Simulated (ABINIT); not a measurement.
# PbIF (P4/nmm): a self-consistent loop beyond G0W0, cycle by cycle

How far does self-consistency move the gap of PbIF (P4/nmm)?

Calculated with ABINIT 10.8.3; LDA and many-body steps on it, plane waves.

## 1. The structure

It takes space group P4/nmm (No. 129, tetragonal). The conventional cell has a = 4.237 Å, b = 4.237 Å, c = 8.800 Å, α = 90.00°, β = 90.00°, γ = 90.00°. Nearest to Pb lie 4 F at 2.56 Å and 4 I at 3.36 Å. Nearest to I lie 4 Pb at 3.36 Å. Nearest to F lie 4 Pb at 2.56 Å. Farther neighbours and most contacts between anions are not listed.

As a file:

```cif
data_structure
_symmetry_space_group_name_H-M 'P 1'
_symmetry_Int_Tables_number 1
_cell_length_a 4.2374
_cell_length_b 4.2374
_cell_length_c 8.8000
_cell_angle_alpha 90.000
_cell_angle_beta 90.000
_cell_angle_gamma 90.000
_cell_volume 158.01
loop_
_atom_site_label
_atom_site_type_symbol
_atom_site_fract_x
_atom_site_fract_y
_atom_site_fract_z
_atom_site_occupancy
Pb1 Pb 0.50000 0.00000 0.16392 1
Pb2 Pb 0.00000 0.50000 0.83608 1
I3 I 0.50000 0.00000 0.66297 1
I4 I 0.00000 0.50000 0.33703 1
F5 F 0.00000 0.00000 0.00000 1
F6 F 0.50000 0.50000 0.00000 1
```

The cell and positions come from the Crystallography Open Database and are kept as given unless a step says otherwise. Spin-orbit coupling is left out unless a step names it.

## 2. Empty states on the mesh, 2×2×1 mesh, 164 bands

This step: ABINIT 10.8.3; DFT, LDA, plane waves, norm-conserving pseudopotentials.

The sums over transitions need many empty states on a uniform mesh; this step solves for them.

File run.abi:

```
acell 3*1.0 Angstrom
rprim 
  4.237400000000 0.000000000000 0.000000000000
  0.000000000000 4.237400000000 0.000000000000
  0.000000000000 0.000000000000 8.800000000000
ntypat 3
znucl 82 53 9
natom 6
typat 1 1 2 2 3 3
xred 
  0.500000000000 0.000000000000 0.163920000000
  0.000000000000 0.500000000000 0.836080000000
  0.500000000000 0.000000000000 0.662970000000
  0.000000000000 0.500000000000 0.337030000000
  0.000000000000 0.000000000000 0.000000000000
  0.500000000000 0.500000000000 0.000000000000
pp_dirpath "pseudos"
pseudos "Pb.upf, I.upf, F.upf"
ecut 36
ngkpt 2 2 1
nshiftk 1
shiftk 0 0 0
kptopt 1
chksymbreak 0
iscf -2
irdden 1
istwfk *1
nband 164
nbdbuf 14
tolwfr 1e-09
nstep 60
prtvol 0
indata_prefix "in"
outdata_prefix "out"
tmpdata_prefix "tmp"
```

Started as:

```bash
OMP_NUM_THREADS=2 mpirun -n 3 abinit run.abi > log
```

Numbers of over 12 decimals in the logs are rounded to 6 here.

What it wrote:

```text
.Version 10.8.3 of ABINIT. v10.8.2 released Aug 2026.

 Symmetries : space group P4/n m m (#129); Bravais tP (primitive tetrag.)
[... echo of the input left out ...]
== DATASET  1 ==================================================================
-   mpi_nproc: 3, omp_nthreads: 2 (-1 if OMP is not activated)

--- !DatasetInfo
iteration_state: {dtset: 1, }
dimensions: {natom: 6, nkpt: 3, mband: 164, nsppol: 1, nspinor: 1, nspden: 1, mpw: 11032, }
cutoff_energies: {ecut:  36.0, pawecutdg:  -1.0, }
[...]
1.52851    1.53035    1.53035    1.54267    1.54978    1.55873    1.55919    1.58715
   1.59145    1.59145    1.60492    1.60492    1.61267    1.61383    1.62114    1.62114
   1.64019    1.64020    1.66959    1.69768
 prteigrs : prtvol=0 or 1, do not print more k-points.

== END DATASET(S) ==============================================================
================================================================================

 -outvars: echo values of variables after computation  --------
            nband         164
             nkpt           3
          spgroup         129
 [... the other variables as echoed above ...]

 Calculation completed.
```

Run time: 60 s. Hardware: 3 MPI ranks of AMD EPYC 9B14 (Zen 4), shared host; peak memory 0.42 GiB.

This step gave:

- gap: 2.304 eV
- k of the valence top: 0, 0, 0
- k of the conduction bottom: 0, 0, 0
- least direct gap: 2.304 eV
- k points computed: 3
- lowest point of the top converged band, above the valence top: 38.65 eV

On this mesh the gap is 2.304 eV.

The density comes from a self-consistent run that is not shown.

## 3. Screening, 2×2×1 mesh, 150 bands, screening to 106.1 eV

The RPA dielectric matrix is built and inverted for each q.

This step: RPA screening on LDA, plane waves, norm-conserving pseudopotentials.

Changes to run.abi since step 2:

```diff
@@ -24,10 +24,11 @@
 chksymbreak 0
-iscf -2
-irdden 1
 istwfk *1
-nband 164
-nbdbuf 14
-tolwfr 1e-09
-nstep 60
-prtvol 0
+occopt 1
+irdwfk 1
+optdriver 3
+nband 150
+ecuteps 3.9
+inclvkb 2
+awtr 1
+symchi 1
 indata_prefix "in"
```

Started as:

```bash
OMP_NUM_THREADS=1 mpirun -n 8 abinit run.abi > log
```

What it wrote:

```text
.Version 10.8.3 of ABINIT. v10.8.2 released Aug 2026.

 Symmetries : space group P4/n m m (#129); Bravais tP (primitive tetrag.)
[... echo of the input left out ...]
== DATASET  1 ==================================================================
-   mpi_nproc: 8, omp_nthreads: 1 (-1 if OMP is not activated)

--- !DatasetInfo
iteration_state: {dtset: 1, }
dimensions: {natom: 6, nkpt: 3, mband: 150, nsppol: 1, nspinor: 1, nspden: 1, mpw: 11032, }
cutoff_energies: {ecut:  36.0, pawecutdg:  -1.0, }
electrons: {nelect:   9.20000000E+01, charge:   0.00000000E+00, occopt:   1.00000000E+00, tsmear:   1.00000000E-02, }

 SCREENING: Calculation of the susceptibility and dielectric matrices

 Based on a program developped by R.W. Godby, V. Olevano, G. Onida, and L. Reining.
 Incorporated in ABINIT by V. Olevano, G.-M. Rignanese, and M. Torrent.
.Using double precision arithmetic ; gwpc =  8

[... cell and pseudopotentials left out ...]
--------------------------------------------------------------------------------

 ==== K-mesh for the wavefunctions ====
 Number of points in the irreducible wedge :     3
[... list of points left out ...]
 Together with 16 symmetry operations and time-reversal symmetry
 yields     4 points in the full Brillouin Zone.

 ==== Q-mesh for the screening function ====
 Number of points in the irreducible wedge :     3
[... list of points left out ...]
 Together with 16 symmetry operations and time-reversal symmetry
 yields     4 points in the full Brillouin Zone.

 setmesh: FFT mesh size selected  =    30x   30x   60
          total number of points  =        54000

 vcoul_init : cutoff-mode = AUXILIARY_FUNCTION
 q-points for optical limit:   1
     1)      0.000010    0.000020    0.000030

- screening: taking advantage of time-reversal symmetry
- Maximum band index for partially occupied states nbvw = 46
- Remaining bands to be divided among processors   nbcw = 104
- Number of bands treated by each node ~13

 Number of electrons calculated from density =   92.0000; Expected =   92.0000
 average of density, n =  0.086280
 r_s =    1.4039
 omega_plasma =   28.3342 [eV]

 calculating chi0 at frequencies [eV] :
  1    0.000000E+00    0.000000E+00
  2    0.000000E+00    2.833416E+01

--------------------------------------------------------------------------------
  q-point number  1        q = ( 0.000000, 0.000000, 0.000000) [r.l.u.]
--------------------------------------------------------------------------------
[... chi0 elements left out ...]
 For q-point:  0.000010 0.000020 0.000030
  dielectric constant =   7.1904
  dielectric constant without local fields =   8.3031

  Average fulfillment of the sum rule on Im[epsilon] for q-point    1 :     49.85  [%]
[... wings left out ...]
  q-point number  2        q = ( 0.500000, 0.000000, 0.000000) [r.l.u.]
--------------------------------------------------------------------------------
[... chi0 elements left out ...]
  Average fulfillment of the sum rule on Im[epsilon] for q-point    2 :     51.76  [%]

 [... 1 further q-points ...]
```

Wall time 24 s (8 MPI ranks); peak memory 2.7 GiB.

This step gave:

```
ε∞ with local fields, on this mesh, along the program's q direction : 7.190
the same without local fields                                       : 8.303
plasma frequency                                                    : 28.33 eV
plane waves in the screening matrix                                 : 387
```

Local fields lower ε∞ by 13 %. On a Γ-centred mesh this coarse the value itself is usually too large, while a short band sum pulls it down.

## 4. G0W0

The self-energy is evaluated for the states that the input lists, and the levels follow from it, in one-shot runs by the linearised quasiparticle equation.

This step: G0W0 on LDA, plane waves, norm-conserving pseudopotentials.

Changes to run.abi since step 3:

```diff
@@ -27,8 +27,15 @@
 irdwfk 1
-optdriver 3
+optdriver 4
 nband 150
+gwcalctyp 0
+ecutsigx 36
+symsigma 1
+nkptgw 1
+kptgw 
+  0.0000000000 0.0000000000 0.0000000000
+bdgw 
+  44 48
 ecuteps 3.9
-inclvkb 2
-awtr 1
-symchi 1
+irdscr 1
+ppmodel 1
 indata_prefix "in"
```

What it wrote:

```text
.Version 10.8.3 of ABINIT. v10.8.2 released Aug 2026.

 Symmetries : space group P4/n m m (#129); Bravais tP (primitive tetrag.)
[... echo of the input left out ...]
== DATASET  1 ==================================================================
-   mpi_nproc: 8, omp_nthreads: 1 (-1 if OMP is not activated)

--- !DatasetInfo
iteration_state: {dtset: 1, }
dimensions: {natom: 6, nkpt: 3, mband: 150, nsppol: 1, nspinor: 1, nspden: 1, mpw: 11032, }
cutoff_energies: {ecut:  36.0, pawecutdg:  -1.0, }
electrons: {nelect:   9.20000000E+01, charge:   0.00000000E+00, occopt:   1.00000000E+00, tsmear:   1.00000000E-02, }

 SIGMA: Calculation of the GW corrections

 Based on a program developped by R.W. Godby, V. Olevano, G. Onida, and L. Reining.
 Incorporated in ABINIT by V. Olevano, G.-M. Rignanese, and M. Torrent.
.Using double precision arithmetic ; gwpc =  8

[... cell and pseudopotentials left out ...]
--------------------------------------------------------------------------------

 ==== K-mesh for the wavefunctions ====
 Number of points in the irreducible wedge :     3
[... list of points left out ...]
 Together with 16 symmetry operations and time-reversal symmetry
 yields     4 points in the full Brillouin Zone.

 ==== Q-mesh for screening function ====
 Number of points in the irreducible wedge :     3
[... list of points left out ...]
 Together with 16 symmetry operations and time-reversal symmetry
 yields     4 points in the full Brillouin Zone.

 vcoul_init : cutoff-mode = AUXILIARY_FUNCTION
 q-points for optical limit:   1
     1)      0.000010    0.000020    0.000030
 setmesh: FFT mesh size selected  =    48x   48x   96
          total number of points  =       221184

 Number of electrons calculated from density =   92.0000; Expected =   92.0000
 average of density, n =  0.086280
 r_s =    1.4039
 omega_plasma =   28.3342 [eV]

 === KS Band Gaps ===
  >>>> For spin  1
   Minimum direct gap =   2.3039 [eV], located at k-point      :   0.0000  0.0000  0.0000
   Fundamental gap    =   2.3039 [eV], Top of valence bands at :   0.0000  0.0000  0.0000
                                       Bottom of conduction at :   0.0000  0.0000  0.0000
 SIGMA fundamental parameters:
 PLASMON POLE MODEL  1
 number of plane-waves for SigmaX                10921
 number of plane-waves for SigmaC and W            387
 number of plane-waves for wavefunctions         10921
 number of bands                                   150
 number of independent spin polarizations            1
 number of spinorial components                      1
 number of k-points in IBZ                           3
 number of q-points in IBZ                           3
 number of symmetry operations                      16
 number of k-points in BZ                            4
 number of q-points in BZ                            4
 number of frequencies for dSigma/dE                 9
 frequency step for dSigma/dE [eV]                0.25
 number of omega for Sigma on real axis              0
 max omega for Sigma on real axis  [eV]           0.00
 zcut for avoiding poles [eV]                     0.10

 EPSILON^-1 parameters (SCR file):
 dimension of the eps^-1 matrix on file            387
 dimension of the eps^-1 matrix used               387
 number of plane-waves for wavefunctions         10921
 number of bands                                   150
 number of q-points in IBZ                           3
 number of frequencies                               2
 number of real frequencies                          1
 number of imag frequencies                          1

 matrix elements of self-energy operator (all in [eV])

 Perturbative Calculation

--- !SelfEnergy_ee
iteration_state: {dtset: 1, }
kpoint     : [   0.000,    0.000,    0.000, ]
spin       : 1
KS_gap     :    2.304
QP_gap     :    4.018
Delta_QP_KS:    1.714
data: !SigmaeeData |
     Band     E0 <VxcDFT>   SigX SigC(E0)      Z dSigC/dE  Sig(E)    E-E0       E
       44   3.248 -12.717 -16.419   2.672   0.801  -0.248 -13.542  -0.825   2.423
       45   3.248 -12.717 -16.419   2.672   0.801  -0.248 -13.542  -0.825   2.423
       46   3.769 -12.924 -16.294   2.440   0.805  -0.242 -13.673  -0.749   3.021
       47   6.073 -11.287  -6.771  -3.340   0.821  -0.217 -10.322   0.965   7.038
       48   7.312 -11.388  -6.838  -3.339   0.817  -0.224 -10.398   0.989   8.301

== END DATASET(S) ==============================================================
================================================================================

 -outvars: echo values of variables after computation  --------
           etotal      0.0000000000E+00
            nband         150
             nkpt           3
          spgroup         129
 [... the other variables as echoed above ...]

 Calculation completed.
```

It took 7.6 s on 8 MPI ranks; peak memory 1.5 GiB.

Numbers from this step:

```
G0W0 gap on the points computed              : 4.017 eV
starting gap on the mesh                     : 2.304 eV
k of the valence top                         : 0, 0, 0
k of the conduction bottom                   : 0, 0, 0
Z at the valence top                         : 0.805
Z at the conduction bottom                   : 0.821
least direct G0W0 gap on the computed points : 4.017 eV
```

The gap on the mesh goes from 2.30 eV to 4.02 eV, a correction of +1.71 eV.

## 5. evGW0, cycle 1

This step: evGW0 on LDA, plane waves, norm-conserving pseudopotentials.

Changes to run.abi since step 4:

```diff
@@ -29,10 +29,14 @@
 nband 150
-gwcalctyp 0
+gwcalctyp 10
 ecutsigx 36
 symsigma 1
-nkptgw 1
+nkptgw 3
 kptgw 
   0.0000000000 0.0000000000 0.0000000000
+  0.5000000000 0.0000000000 0.0000000000
+  0.5000000000 0.5000000000 0.0000000000
 bdgw 
-  44 48
+  33 52
+  33 52
+  33 52
 ecuteps 3.9
```

What it wrote:

```text
.Version 10.8.3 of ABINIT. v10.8.2 released Aug 2026.

 Symmetries : space group P4/n m m (#129); Bravais tP (primitive tetrag.)
[... echo of the input left out ...]
== DATASET  1 ==================================================================
-   mpi_nproc: 8, omp_nthreads: 1 (-1 if OMP is not activated)

--- !DatasetInfo
iteration_state: {dtset: 1, }
dimensions: {natom: 6, nkpt: 3, mband: 150, nsppol: 1, nspinor: 1, nspden: 1, mpw: 11032, }
cutoff_energies: {ecut:  36.0, pawecutdg:  -1.0, }
electrons: {nelect:   9.20000000E+01, charge:   0.00000000E+00, occopt:   1.00000000E+00, tsmear:   1.00000000E-02, }

 SIGMA: Calculation of the GW corrections

 Based on a program developped by R.W. Godby, V. Olevano, G. Onida, and L. Reining.
 Incorporated in ABINIT by V. Olevano, G.-M. Rignanese, and M. Torrent.
.Using double precision arithmetic ; gwpc =  8

[... cell and pseudopotentials left out ...]
--------------------------------------------------------------------------------

 ==== K-mesh for the wavefunctions ====
 Number of points in the irreducible wedge :     3
[... list of points left out ...]
 Together with 16 symmetry operations and time-reversal symmetry
 yields     4 points in the full Brillouin Zone.

 ==== Q-mesh for screening function ====
 Number of points in the irreducible wedge :     3
[... list of points left out ...]
 Together with 16 symmetry operations and time-reversal symmetry
 yields     4 points in the full Brillouin Zone.

 vcoul_init : cutoff-mode = AUXILIARY_FUNCTION
 q-points for optical limit:   1
     1)      0.000010    0.000020    0.000030
 setmesh: FFT mesh size selected  =    48x   48x   96
          total number of points  =       221184

 Number of electrons calculated from density =   92.0000; Expected =   92.0000
[...]
--- !SelfEnergy_ee
iteration_state: {dtset: 1, }
kpoint     : [   0.500,    0.000,    0.000, ]
spin       : 1
KS_gap     :    3.792
QP_gap     :    5.666
Delta_QP_KS:    1.874
data: !SigmaeeData |
     Band     E_DFT   <VxcDFT>   E(N-1)  <Hhartree>   SigX  SigC[E(N-1)]    Z     dSigC/dE  Sig[E(N)]  DeltaE  E(N)_pert E(N)_diago
[...]
--- !SelfEnergy_ee
iteration_state: {dtset: 1, }
kpoint     : [   0.500,    0.500,    0.000, ]
spin       : 1
KS_gap     :    3.665
QP_gap     :    5.407
Delta_QP_KS:    1.742
data: !SigmaeeData |
     Band     E_DFT   <VxcDFT>   E(N-1)  <Hhartree>   SigX  SigC[E(N-1)]    Z     dSigC/dE  Sig[E(N)]  DeltaE  E(N)_pert E(N)_diago
[...]
51     9.193   -14.013     9.193    23.206    -9.555    -3.084     0.807    -0.239   -12.904     1.109    10.302    10.567
       52     9.193   -14.013     9.193    23.206    -9.555    -3.084     0.807    -0.239   -12.904     1.109    10.302    10.567

 New Fermi energy :        1.853523E-01 Ha ,    5.043694E+00 eV

 === QP Band Gaps ===
  >>>> For spin  1
   Minimum direct gap =   4.4091 [eV], located at k-point      :   0.0000  0.0000  0.0000
   Fundamental gap    =   4.4091 [eV], Top of valence bands at :   0.0000  0.0000  0.0000
                                       Bottom of conduction at :   0.0000  0.0000  0.0000

 writing QP data on file : out_QPS

 Convergence of QP corrections
 >>>>> For spin  1 <<<<<
.  kptgw no:  1; Maximum DeltaE = (   0.000   0.000) for band index: 19
.  kptgw no:  2; Maximum DeltaE = (  -0.633   0.001) for band index: 17
.  kptgw no:  3; Maximum DeltaE = (  -0.612  -0.000) for band index: 19

== END DATASET(S) ==============================================================
================================================================================

 -outvars: echo values of variables after computation  --------
           etotal      0.0000000000E+00
            nband         150
             nkpt           3
          spgroup         129
 [... the other variables as echoed above ...]

 Calculation completed.
```

It took 39 s on 8 MPI ranks; peak memory 3.9 GiB.

This step gave:

| Item | Value |
| --- | --- |
| quasiparticle gap on the points computed | 4.409 eV |
| gap of the density functional on the mesh | 2.304 eV |
| k of the valence top | 0, 0, 0 |
| k of the conduction bottom | 0, 0, 0 |
| Z at the valence top | 0.805 |
| Z at the conduction bottom | 0.821 |
| least direct quasiparticle gap on the computed points | 4.409 eV |

Against G0W0 in ABINIT (2×2×1 mesh, 150 bands, screening to 106.1 eV, Godby-Needs plasmon pole), the gap moves by +0.392 eV. This first cycle still uses the starting levels; it takes the full correction, at all points of the mesh, and its linearised value is 4.017 eV.

## 6. evGW0, cycle 2

The corrected levels of the last cycle go back in.

Changes to run.abi since step 5:

```diff
@@ -44,2 +44,3 @@
 ppmodel 1
+irdqps 1
 indata_prefix "in"
```

What it wrote:

```text
.Version 10.8.3 of ABINIT. v10.8.2 released Aug 2026.

 Symmetries : space group P4/n m m (#129); Bravais tP (primitive tetrag.)
[... echo of the input left out ...]
== DATASET  1 ==================================================================
-   mpi_nproc: 8, omp_nthreads: 1 (-1 if OMP is not activated)

--- !DatasetInfo
iteration_state: {dtset: 1, }
dimensions: {natom: 6, nkpt: 3, mband: 150, nsppol: 1, nspinor: 1, nspden: 1, mpw: 11032, }
cutoff_energies: {ecut:  36.0, pawecutdg:  -1.0, }
[...]
Convergence of QP corrections
 >>>>> For spin  1 <<<<<
.  kptgw no:  1; Maximum DeltaE = ( -23.090   0.000) for band index: 19
.  kptgw no:  2; Maximum DeltaE = (   0.030   0.001) for band index: 17
.  kptgw no:  3; Maximum DeltaE = (   0.033  -0.001) for band index: 19

== END DATASET(S) ==============================================================
================================================================================

 -outvars: echo values of variables after computation  --------
           etotal      0.0000000000E+00
            nband         150
             nkpt           3
          spgroup         129
 [... the other variables as echoed above ...]

 Calculation completed.
```

Elapsed: 40 s, on 8 MPI ranks; peak memory 3.9 GiB.

Numbers from this step:

```yaml
quasiparticle_gap_on_the_points_computed: 4.253 eV
gap_of_the_density_functional_on_the_mesh: 2.304 eV
k_of_the_valence_top: 0, 0, 0
k_of_the_conduction_bottom: 0, 0, 0
least_direct_quasiparticle_gap_on_the_computed_points: 4.253 eV
```

Against the cycle before, the gap moves by −0.156 eV.

(Continued in part 2 of 3.)

[Paths, hosts, dates, memory and timing lines, banners, echoed tables and standing remarks are left out of the program output.]

[Logs are printed without paths, hosts, clocks, repeated set-up lines and the standing remarks that a program may print on its own settings, such as how far it seeks lower states.]

[Runs of the session that timed out or met a known fault of the program may be left out.]

[Hosts, paths, dates, database ids (printed as entryN), source tags and the programs' standing remarks are cut or masked in the printed files.]

[G0W0 gaps are taken among the corrected bands and points alone; a level outside them can change the order at an edge.]

[Where the unnamed code stands beside ABINIT at settings called matched, ABINIT's density can come from a denser mesh and the files from another edition; pairs whose starting gaps differed by over 0.03 eV were left out, so agreement reads better than it is.]
